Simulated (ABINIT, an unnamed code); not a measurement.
# Ca2Pb (Fm-3m): G0W0 on several meshes in ABINIT, part 2 of 2

How does the mesh move the gap of Ca2Pb (Fm-3m)?

ABINIT 10.8.3.22 (patched build); LDA and many-body steps on it, plane waves. Known limits of the many-body steps: not at the basis limit; exchange with frozen shells missing; mesh may overstate the screening; no spin-orbit coupling; coarse k mesh.

So far. Step 4 (2×2×2): The gap on the mesh goes from 0.67 eV to 1.21 eV, a correction of +0.54 eV. Step 5 (Empty states on the mesh, 4×4×4 mesh, 97 bands): On this mesh the gap is 0.672 eV.

### 7. 4×4×4

This step: G0W0 on LDA, plane waves, norm-conserving pseudopotentials.

Contents of run.abi:

```
acell 3*1.0 Angstrom
rprim 
  0.000000000000 3.801573480000 3.801573480000
  3.801573480000 0.000000000000 3.801573480000
  3.801573480000 3.801573480000 0.000000000000
ntypat 2
znucl 20 82
natom 3
typat 1 1 2
xred 
  0.750000000000 0.750000000000 0.750000000000
  0.250000000000 0.250000000000 0.250000000000
  0.000000000000 0.000000000000 0.000000000000
pp_dirpath "pseudos"
pseudos "Ca.upf, Pb.upf"
ecut 30
ngkpt 4 4 4
nshiftk 1
shiftk 0 0 0
kptopt 1
chksymbreak 0
istwfk *1
occopt 1
irdwfk 1
optdriver 4
nband 89
gwcalctyp 0
ecutsigx 30
symsigma 1
nkptgw 3
kptgw 
  0.5000000000 0.0000000000 0.0000000000
  0.5000000000 0.5000000000 0.0000000000
  0.0000000000 0.0000000000 0.0000000000
bdgw 
  16 20
  16 19
  15 20
ecuteps 4.2
irdscr 1
ppmodel 1
indata_prefix "in"
outdata_prefix "out"
tmpdata_prefix "tmp"
```

Command:

```bash
abinit run.abi > log
```

Numbers of over 12 decimals in the logs are rounded to 6 here.

Log:

```text
.Version 10.8.3.22 of ABINIT. v10.8.2 released Aug 2026.

 Symmetries : space group Fm -3 m (#225); Bravais cF (face-center cubic)
[... echo of the input left out ...]
== DATASET  1 ==================================================================
-   mpi_nproc: 1, omp_nthreads: -1 (-1 if OMP is not activated)

--- !DatasetInfo
iteration_state: {dtset: 1, }
dimensions: {natom: 3, nkpt: 8, mband: 89, nsppol: 1, nspinor: 1, nspden: 1, mpw: 5855, }
cutoff_energies: {ecut:  30.0, pawecutdg:  -1.0, }
electrons: {nelect:   3.40000000E+01, charge:   0.00000000E+00, occopt:   1.00000000E+00, tsmear:   1.00000000E-02, }

 SIGMA: Calculation of the GW corrections

 Based on a program developped by R.W. Godby, V. Olevano, G. Onida, and L. Reining.
 Incorporated in ABINIT by V. Olevano, G.-M. Rignanese, and M. Torrent.
.Using double precision arithmetic ; gwpc =  8

[... cell and pseudopotentials left out ...]
--------------------------------------------------------------------------------

 ==== K-mesh for the wavefunctions ====
 Number of points in the irreducible wedge :     8
[... list of points left out ...]
 Together with 48 symmetry operations and time-reversal symmetry
 yields    64 points in the full Brillouin Zone.

 ==== Q-mesh for screening function ====
 Number of points in the irreducible wedge :     8
[... list of points left out ...]
 Together with 48 symmetry operations and time-reversal symmetry
 yields    64 points in the full Brillouin Zone.

 vcoul_init : cutoff-mode = AUXILIARY_FUNCTION
 q-points for optical limit:   1
     1)      0.000010    0.000020    0.000030
 setmesh: FFT mesh size selected  =    50x   50x   50
          total number of points  =       125000

 Number of electrons calculated from density =   34.0000; Expected =   34.0000
[...]
number of plane-waves for wavefunctions          5817
 number of bands                                    89
 number of q-points in IBZ                           8
 number of frequencies                               2
 number of real frequencies                          1
 number of imag frequencies                          1

 matrix elements of self-energy operator (all in [eV])

 Perturbative Calculation

--- !SelfEnergy_ee
iteration_state: {dtset: 1, }
kpoint     : [   0.500,    0.000,    0.000, ]
spin       : 1
KS_gap     :    2.080
QP_gap     :    2.727
Delta_QP_KS:    0.648
data: !SigmaeeData |
     Band     E0 <VxcDFT>   SigX SigC(E0)      Z dSigC/dE  Sig(E)    E-E0       E
       16   3.272 -10.539 -11.701   0.906   0.763  -0.311 -10.734  -0.196   3.076
       17   3.272 -10.539 -11.701   0.906   0.763  -0.311 -10.734  -0.196   3.076
       18   5.351  -9.254  -5.150  -3.514   0.767  -0.303  -8.802   0.452   5.803
[...]
--- !SelfEnergy_ee
iteration_state: {dtset: 1, }
kpoint     : [   0.500,    0.500,    0.000, ]
spin       : 1
KS_gap     :    0.722
QP_gap     :    1.515
Delta_QP_KS:    0.793
data: !SigmaeeData |
     Band     E0 <VxcDFT>   SigX SigC(E0)      Z dSigC/dE  Sig(E)    E-E0       E
[...]
--- !SelfEnergy_ee
iteration_state: {dtset: 1, }
kpoint     : [   0.000,    0.000,    0.000, ]
spin       : 1
KS_gap     :    1.100
QP_gap     :    1.426
Delta_QP_KS:    0.325
data: !SigmaeeData |
     Band     E0 <VxcDFT>   SigX SigC(E0)      Z dSigC/dE  Sig(E)    E-E0       E
[...]
19   5.088 -11.778  -5.801  -4.400   0.744  -0.345 -10.605   1.173   6.261
       20   5.088 -11.778  -5.801  -4.400   0.744  -0.345 -10.605   1.173   6.261

== END DATASET(S) ==============================================================
================================================================================

 -outvars: echo values of variables after computation  --------
           etotal      0.0000000000E+00
            nband          89
             nkpt           8
          spgroup         225
 [... the other variables as echoed above ...]

 Calculation completed.
```

This step gave:

```
G0W0 gap on the points computed              : 1.225 eV
starting gap on the mesh                     : 0.6721 eV
k of the valence top                         : 0.5, 0, 0
k of the conduction bottom                   : 0.5, 0.5, 0
Z at the valence top                         : 0.763
Z at the conduction bottom                   : 0.769
least direct G0W0 gap on the computed points : 1.426 eV
```

Against G0W0 in ABINIT (2×2×2 mesh, 89 bands, screening to 114.3 eV, Godby-Needs plasmon pole), the gap moves by +0.015 eV.

### 8. The runs together

```tsv
run	mesh	bands	screening cutoff (eV)	DFT gap (eV)	gap on the mesh (eV)	direct (eV)	ε∞ used
2×2×2	2×2×2	89	114.3	0.672	1.210	1.473	56.90
4×4×4	4×4×4	89	114.3	0.672	1.225	1.426	17.69
```

### 9. Outcome

```yaml
2x2x2: 1.210 eV
4x4x4: 1.225 eV
known_limits: not at the basis limit; exchange with frozen shells missing; mesh may overstate the screening; no spin-orbit coupling; coarse k mesh
```

4×4×4: +0.015 eV against 2×2×2. Bands and cutoff are finite, so the gap is not at the basis limit. The miss can reach some tenths of an eV and take either sign; the mesh is an error of its own. The 2×2×2 mesh is coarse for this cell, which bears on the long-range parts of exchange and screening. Where an edge is built on 6p states of lead, bismuth or thallium, scalar-relativistic gaps usually stand too wide, by a few tenths to over one eV. The norm-conserving file of at least one element keeps a d shell over frozen s and p shells of the same row. Exchange with those shells is missing from the self-energy, an error of 0.3 to 0.9 eV in cases checked, whose sign depends on which edge lies on those atoms. For the LDA start: The RPA ε∞ on this mesh reaches over 25; with a narrow direct gap a coarse mesh can overstate it, and the correction is then too small. The many-body steps are scalar-relativistic: spin-orbit coupling is not in them.

[Paths, hosts, dates, memory and timing lines, banners, echoed tables and standing remarks are left out of the program output.]

[Logs are printed without paths, hosts, clocks, repeated set-up lines and the standing remarks that a program may print on its own settings, such as how far it seeks lower states.]

[Runs of the session that timed out or met a known fault of the program may be left out.]

[Hosts, paths, dates, database ids (printed as entryN), source tags and the programs' standing remarks are cut or masked in the printed files.]

[G0W0 gaps are taken among the corrected bands and points alone; a level outside them can change the order at an edge.]

[Where the unnamed code stands beside ABINIT at settings called matched, ABINIT's density can come from a denser mesh and the files from another edition; pairs whose starting gaps differed by over 0.03 eV were left out, so agreement reads better than it is.]
